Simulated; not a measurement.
# Charge state −1 of Na_Li in Li3As (P6_3/mmc), part 2 of 2

How does the lattice of Li3As (P6_3/mmc) respond to Na_Li at charge −1, and which states lie at the filling edge? The model is a cell of 72 host atoms with 1 Li taken out and 1 Na put in.

Plane-wave PAW DFT, LDA; relaxation and single points of a defect supercell at fixed charge in a uniform background.

So far: The starting structure; Relaxation, LDA.

### Step 3. Levels and charges at this geometry

Level of this step: plane-wave PAW DFT, LDA; single point of a charged defect supercell on the structure relaxed with LDA.

The relaxed structure is kept and the sampling changed to a 2×2×2 shifted mesh. This run also reports how far each state near the gap is spread, and the spin density at the nuclei.

The sampling is now a 2×2×2 shifted mesh.

Contents of qm1_M1.point/input.yaml:

```yaml
crystal:
  checkpoint: "../qm1_M1.relax.run"
  host: checkpoint
total_charge: -1
basis:
  ecutwfc: 420
  xc_grid: 2
hamiltonian:
  xc: lda
kpoints:
  mp_grid: { grid: [2, 2, 2], shift: [0.5, 0.5, 0.5] }
magnetization:
  spin_polarized: true
  initial_magnetization: 1
  spin_locking: { lock_magnetization: hard }
scf:
  occupations: { method: fermi_dirac, width: 0.01 }
  max_iter: 60
output:
  forces: true
  eigenvalues: true
  charged_corrections:
    epsilon: [7.4, 7.4, 7.57]
    static_epsilon: [11.5, 11.5, 11.92]
    defect_position: [0.555556, 0.444444, 0.414785]
  eigenstates: { localisation: true }
  populations: true
  efg: {}
  band_densities: [{ bands: [v1, v1] }, { bands: [c1, c1] }]
  write_density: true
  write_potential: true
  volumetric_format: npy
checkpoint:
  write: "../qm1_M1.point.run"
  compress: false
  write_wavefunctions: false
  write_every: 100000
```

Run with:

```sh
> dft run input.yaml --threads 4 --pin off --max-ram 6594MiB --backend cpu --events-out ev --progress --plain --runs-dir out
```

Numbers of over 12 decimals in the logs are rounded to 6 here.

Log:

```text
[...]
crystal.checkpoint: the structure is that of <dir>, a `relax` run, at its step 7: its result, under lda at a charge of -1 e; 72 atoms read, 0 with a starting moment; no density is read with it (checkpoint.read); crystal.structure_sha256 for this input is
[...]
Crystal: 72 atoms, lattice volume = 1073.616 Å³
Basis set: ecut = 420 eV, 20953 PW (Γ), exchange–correlation on 180×180×108 points (8 copies of the dense FFT grid, shifted against one another)
Bands: 292, of which v1, the nominal top of the filled ones, is band 220 counted from 1 (219 counted from 0)
Symmetry: 1 space group operations
[...]
k-points: 4 of 8 (time reversal used)
[...]
Starting moments: Σ|m| = 1 μB on 72 of 72 sites
[...]
SCF iter  11: F=-98128.234067 eV  HF=-98128.234067 eV  |F-HF|=1.16e-10  |Δ(HF+E_count)|=   1.50e-9  Δρ=1.22e-7 (↑1.21e-7 ↓1.22e-7)  dr2=8.43e-10  dr2_m=1.30e-12  M=1.000 μB ∫|m|=1.010 μB  ethr=2.17e-12  ⟨swp⟩=3.8  Hψ=9628  notcnv=0
SCF 1 converged in 11 iterations: F = -98128.234067 eV  dr2 = 8.43e-10
[...]
SCF converged after 11 iterations
[...]
an eigenvalue changed by more than its tolerance at an iteration that met the thresholds in force, so the SCF went on 2 times: the last check was not made
the last check of whether an eigenvalue changes by more than its tolerance under the output density was not made (no_room)
Magnetization: 1.0000 μB (220.0000 up, 219.0000 down)
Absolute magnetization: 1.0112 μB (∫|ρ↑−ρ↓|, with the PAW one-centre terms)
[...]
Per-site moments (μB) at R_I (Å): [(0.00626859, 1.006354), (0.00605074, 1.007030), (0.00382777, 1.039589), [... 69 left out ...]
Free energy (F): -98128.234067 eV
[...]
Internal energy: -98128.233975 eV  (E = F + TS)
E sigma→0 (E₀):  -98128.234021 eV
Entropy (-TS):   -0.000092 eV (-0.001 meV/atom)
Fermi energy:    6.032519 (↑ 6.044345, ↓ 5.303654) eV
[...]
--- Forces (eV/Å), atoms counted from 1 ---
  atom   1  Li    -0.05419197     0.02162611    -0.00161676
  atom   2  Li     0.04773675    -0.02372135    -0.00124791
  [... 24 atoms left out ...]
  atom  27  Li     0.01721541    -0.01811211     0.00464710
  [... 3 atoms left out ...]
  atom  31  As     0.10510708    -0.05565048    -0.00945022
  [... 1 atom left out ...]
  atom  33  Li    -0.05735470     0.01570211    -0.00161077
  [... 2 atoms left out ...]
  atom  36  Li    -0.01954436    -0.00166472     0.00617791
  atom  37  Na    -0.00080116     0.00389263    -0.01215760
  [... 1 atom left out ...]
  atom  39  As     0.11274463    -0.03413521     0.00486560
  atom  40  As    -0.11752039     0.06995354     0.01275482
  [... 16 atoms left out ...]
  atom  57  Li    -0.05519288     0.02381678     0.00788223
  [... 5 atoms left out ...]
  atom  63  As     0.10347759    -0.04023770     0.00395811
  [... 1 atom left out ...]
  atom  65  Li    -0.05468980     0.01947538    -0.00563359
  [... 7 atoms left out ...]
  max |Σ_I F_I| component: 9.82e-7 eV/Å
--- PAW observables at the nuclei: V_zz in 10²¹ V/m², potentials from the cell's mean, atoms counted from 1 ---
  [... 52 lines on atoms farther from the defect left out ...]
  atom  27  Li V_zz =    +0.070285   η = 0.8459   by run symmetry: allowed
            electrostatic potential = -164.863058 V   contact ρ = 91.417913 e/Å³   contact ρ_s (e/Å³): all electrons -0.002215, valence -0.002338
  [... 6 lines on atoms farther from the defect left out ...]
  atom  31  As V_zz =    +3.353735   η = 0.8805   by run symmetry: allowed
[...]
atom  33  Li V_zz =    +0.246096   η = 0.0666   by run symmetry: allowed
[...]
atom  36  Li V_zz =    -0.047450   η = 0.7749   by run symmetry: allowed
[...]
atom  37  Na V_zz =    -0.803304   η = 0.0769   by run symmetry: allowed
[...]
atom  39  As V_zz =    +3.436628   η = 0.8312   by run symmetry: allowed
[...]
atom  40  As V_zz =    +0.851325   η = 0.2336   by run symmetry: allowed
[...]
atom  57  Li V_zz =    +0.247504   η = 0.0163   by run symmetry: allowed
[...]
atom  63  As V_zz =    +3.357935   η = 0.8809   by run symmetry: allowed
[...]
atom  65  Li V_zz =    +0.246086   η = 0.0589   by run symmetry: allowed
[...]
F Makov-Payne    = n/a  (the rows are of the electrons' constant alone; dft place-levels tells what screens the charge)
[...]
--- Band table (eV; the first three rows and the last of 8) ---
[...]
[... further k-points left out ...]
--- Löwdin populations: 72 sites ---
  site symbol       q [e]    m [muB]
     0     Li      2.3978     0.0058
     1     Li      2.3981     0.0060
  [... 24 atoms left out ...]
    26     Li      2.3974     0.0022
  [... 3 atoms left out ...]
    30     As     16.5772     0.0016
  [... 1 atom left out ...]
    32     Li      2.3993     0.0064
  [... 2 atoms left out ...]
    35     Li      2.3971     0.0017
    36     Na      8.4138     0.0034
  [... 1 atom left out ...]
    38     As     16.5776     0.0014
    39     As     16.5746     0.0012
  [... 16 atoms left out ...]
    56     Li      2.3980     0.0057
  [... 5 atoms left out ...]
    62     As     16.5775     0.0016
  [... 1 atom left out ...]
    64     Li      2.3993     0.0064
  [... 7 atoms left out ...]
  spilling = 0.011997 (of n_electrons = 439.000000)
--- Band densities, each state counted as filled ---
  window                                       electrons  max residual (eV)  cut levels
  bands: [v1, v1]                    1.000000 + 1.000000             3.7e-6           0
  bands: [c1, c1]                    1.000000 + 1.000000             3.6e-6           0
```

Wall time 7.3 min (4 threads of Arm Neoverse V1, shared host); peak memory 5.8 GiB.

Reading the cycles: dr2 is the Hartree energy of the density residual (eV), the measure of convergence; HF is the Harris–Foulkes estimate of the energy, which meets the free energy F at convergence.

Under LDA at a 2×2×2 shifted mesh the largest force component on this structure is 0.12 eV/Å, so it isn't at rest in these settings.

From eigenstates.tsv, first k-point; energies on the run's zero. The participation number counts the atoms that a state is spread over, of 72; bands count from 0.

| spin | band | energy (eV) | occupation | participation | largest share on | share |
| --- | --- | --- | --- | --- | --- | --- |
| down | 213 | 3.769 | 1.00 | 32.8 | As40 | 0.10 |
| down | 214 | 3.874 | 1.00 | 43.7 | As40 | 0.06 |
| down | 215 | 4.072 | 1.00 | 40.0 | As7 | 0.05 |
| down | 216 | 4.081 | 1.00 | 38.3 | As7 | 0.05 |
| down | 217 | 4.103 | 1.00 | 37.4 | As47 | 0.05 |
| down | 218 | 4.386 | 1.00 | 40.3 | As15 | 0.04 |
| down | 219 | 6.167 | 0.00 | 68.0 | Li42 | 0.02 |
| down | 220 | 6.368 | 0.00 | 67.2 | Li2 | 0.02 |
| down | 221 | 6.423 | 0.00 | 62.2 | Li10 | 0.03 |
| down | 222 | 6.435 | 0.00 | 64.7 | Li66 | 0.03 |
| down | 223 | 6.792 | 0.00 | 56.1 | Li49 | 0.03 |
| up | 213 | 3.756 | 1.00 | 33.1 | As40 | 0.10 |
| up | 214 | 3.860 | 1.00 | 43.8 | As40 | 0.06 |
| up | 215 | 4.060 | 1.00 | 40.2 | As7 | 0.04 |
| up | 216 | 4.070 | 1.00 | 38.3 | As7 | 0.05 |
| up | 217 | 4.092 | 1.00 | 37.6 | As47 | 0.05 |
| up | 218 | 4.374 | 1.00 | 40.4 | As15 | 0.04 |
| up | 219 | 6.111 | 0.00 | 68.0 | Li42 | 0.02 |
| up | 220 | 6.312 | 0.00 | 67.2 | Li2 | 0.02 |
| up | 221 | 6.368 | 0.00 | 62.3 | Li10 | 0.03 |
| up | 222 | 6.380 | 0.00 | 64.8 | Li66 | 0.03 |
| up | 223 | 6.737 | 0.00 | 55.9 | Li49 | 0.03 |

Löwdin populations of the atoms near the centre, and their excess over far atoms of the same element, which can also hold differences between inequivalent host sites (the log counts sites from 0):

| atom | distance from the centre (Å) | electrons | excess |
| --- | --- | --- | --- |
| Na37 | 0.11 | 8.414 | - |
| Li36 | 2.45 | 2.397 | -0.001 |
| As40 | 2.74 | 16.575 | 0.007 |
| Li57 | 2.79 | 2.398 | 0.000 |
| As63 | 2.79 | 16.578 | 0.010 |
| As31 | 2.80 | 16.577 | 0.010 |
| Li65 | 2.84 | 2.399 | 0.001 |
| Li33 | 2.84 | 2.399 | 0.001 |

The atoms' spheres hold 0.27 of the 1 μB, none over 0.01 μB.

Contact couplings A = (2/3) μ0 ge μB gN μN ρs / (2S h), for each element's most abundant magnetic isotope:

| atom | isotope | distance from the centre (Å) | contact spin density (e/Å³) | A (MHz) |
| --- | --- | --- | --- | --- |
| As24 | 75As | 7.77 | -0.0641 | -7.3 |
| As55 | 75As | 5.06 | -0.0617 | -7.0 |
| As56 | 75As | 7.79 | -0.0614 | -7.0 |
| As47 | 75As | 6.61 | -0.0602 | -6.9 |
| As71 | 75As | 5.08 | -0.0596 | -6.8 |
| As15 | 75As | 6.60 | -0.0592 | -6.7 |
| As8 | 75As | 4.96 | -0.0591 | -6.7 |
| As72 | 75As | 4.96 | -0.0589 | -6.7 |
| As7 | 75As | 5.10 | -0.0589 | -6.7 |
| As23 | 75As | 6.61 | -0.0586 | -6.7 |

Electrostatic potential energy in the ac plane at fractional y = 0.444, through the centre, with atoms of Li and As and Na within 0.45 Å of it. With pseudopotentials it is smooth inside the atoms' cores, unlike the true potential.

Ten even steps from '0' (-24 eV) to '9' (8 eV), each cell a mean:
```
999999988999999999988899999999988999
999999988999999999877799999999988999
999999755689999998644469999999755689
999998456458999997479748999998456458
999996599847999996499947999996499847
999996599847999997479648999996499847
999998456458999999644479999998456458
999999755689999999977899999999755689
999999988999999999988999999999988999
999999988999999999866799999999988899
999999754689999998400379999999854689
999998500279999997200069999998500279
999998500279999998300179999998500279
999999743689999998643589999999743589
998999988899999999888899999999988899
988999998999988999988999988999999999
998999988899999999877899999999988899
999999743689999999732489999999743589
999998500279999999500179999998500279
999998500279999999610279999998500279
999999743689999999865689999999743689
```
Columns run along a (12.8 Å; values clipped at the 3rd and 97th percentile), rows up along c (7.6 Å). Atoms in or near the plane, at fractional coordinates: Li at (0.22, 0.08), Li at (0.22, 0.41), As at (0.22, 0.75), Li at (0.56, 0.09), Na at (0.55, 0.43), As at (0.56, 0.78), Li at (0.89, 0.08), Li at (0.89, 0.41), As at (0.89, 0.75).

Valence density in the ac plane at fractional y = 0.444, through the centre, with atoms of Li and As and Na within 0.45 Å of it. It is the smooth field of the valence electrons, not physical close to the nuclei.

Ten steps, logarithmic in the rise over the least value, from '0' (0 e/Å³) to '9' (26 e/Å³), each cell a mean:
```
000000000000000000011000000000000000
000000111100000000112110000000111100
000001122210000001244321000001122211
000001356421000011478631000001356521
000012589731000012589841100012489741
000012589731000011378631000012489741
000001356421000001234321000001356421
000001122210000000111110000001122210
000000111100000000001000000000011100
000000000000000000012100000000000000
000000012000000000366400000000012100
000000156300000000588610000000156400
000000156300000000478510000000156400
000000023100000000144200000000023100
111100000000011100000000011100000000
111100000000111100000000111100000000
111100000000111100000000011100000000
000000023100000000034200000000023100
000000256300000000156400000000156400
000000256300000000156400000000156400
000000022100000000012100000000022100
```
Columns run along a (12.8 Å), rows up along c (7.6 Å). Atoms in or near the plane, at fractional coordinates: Li at (0.22, 0.08), Li at (0.22, 0.41), As at (0.22, 0.75), Li at (0.56, 0.09), Na at (0.55, 0.43), As at (0.56, 0.78), Li at (0.89, 0.08), Li at (0.89, 0.41), As at (0.89, 0.75).

From the caveats of place-levels on the LDA run of this state at a 2×2×2 shifted mesh, each cut to its opening words:

- charge −1 (1 μB): how wide its charge is, is not read beside other atoms or cores, and a band state would take no correction
- charge −1 (1 μB): a band-filling correction moves a carrier to the host's band edge, which changes its energy by -0.906 eV
- charge −1 (1 μB): the host's ions (past the first shell or, of a walk that freed a part, those that it held) aren't shown at rest: they stand up to 0.141 Å off their sites, 0.43 [...]
- charge −1 (1 μB): its sublattices stand up to 0.0283 Å off the host's, which by the two runs' forces adds about +0.02 eV to its energy against the host's, and moves the band [...]
- charge −1 (1 μB): its displacements don't fall off away from the defect: farther atoms stand 0.039 Å off the host's places

### Step 4. Results

| Item | Value |
| --- | --- |
| charge | −1 |
| total moment | 1.00 μB, locked in the input |
| energy gained in the first finished relaxation of this state as set up | 1.11 eV, from the randomly displaced start |
| largest displacement from the ideal sites | 0.20 Å |
| neighbours of Na37 | Li 2.55, As 2.64, Li 2.84, Li 2.84, As 2.85, Li 2.85, As 2.87, Li 2.87, As 2.87, Li 2.87, Li 2.88 Å |
| move of Na37 off its site | 0.12 Å |
| states at the filling edge | highest filled above lowest empty |

At charge −1 the cell relaxes by 1.11 eV from its start (a figure that depends in part on that start) in its first finished relaxation; after the last one (LDA) atoms stand up to 0.20 Å from the ideal sites. place-levels (LDA) holds charge −1 at 1 μB, and puts (0/−1) at 0.48 eV (with band filling) above the valence top, with a gap of 0.48 eV. The energy fell by 1.114 eV from the randomly displaced start; against the sites as typed, As40 ends farthest off, by 0.20 Å, once the mean shift is taken out. Under LDA at a 2×2×2 shifted mesh, the highest filled level lies above the lowest empty one, over k-points or spin channels, under a smearing of 0.01 eV. Under LDA at a 2×2×2 shifted mesh, the place-levels run that reads this state adds a band-filling term of -0.91 eV, which it does where it finds carriers beyond a band edge of the host. Under LDA the spin or a carrier reads as spread out; as far as it is, those hyperfine couplings shrink as the cell grows and aren't those of a centre alone. Keep in mind: the images are only 7.6 Å apart; LDA makes the gap too small and tends to spread out bound carriers; force components of up to 0.12 eV/Å remain in a run at the final settings.

[Logs are printed without paths, hosts, clocks, repeated set-up lines and the standing remarks that a program may print on its own settings, such as how far it seeks lower states.]

[Hosts, paths, dates, database ids (printed as entryN), source tags and the programs' standing remarks are cut or masked in the printed files.]

[A defect's name tells the site on which it was built; relaxed atoms can leave that site.]

[For some hosts the program warned that the k-mesh of the response run may be too coarse for force constants and the static dielectric constant; such warnings are not shown here.]
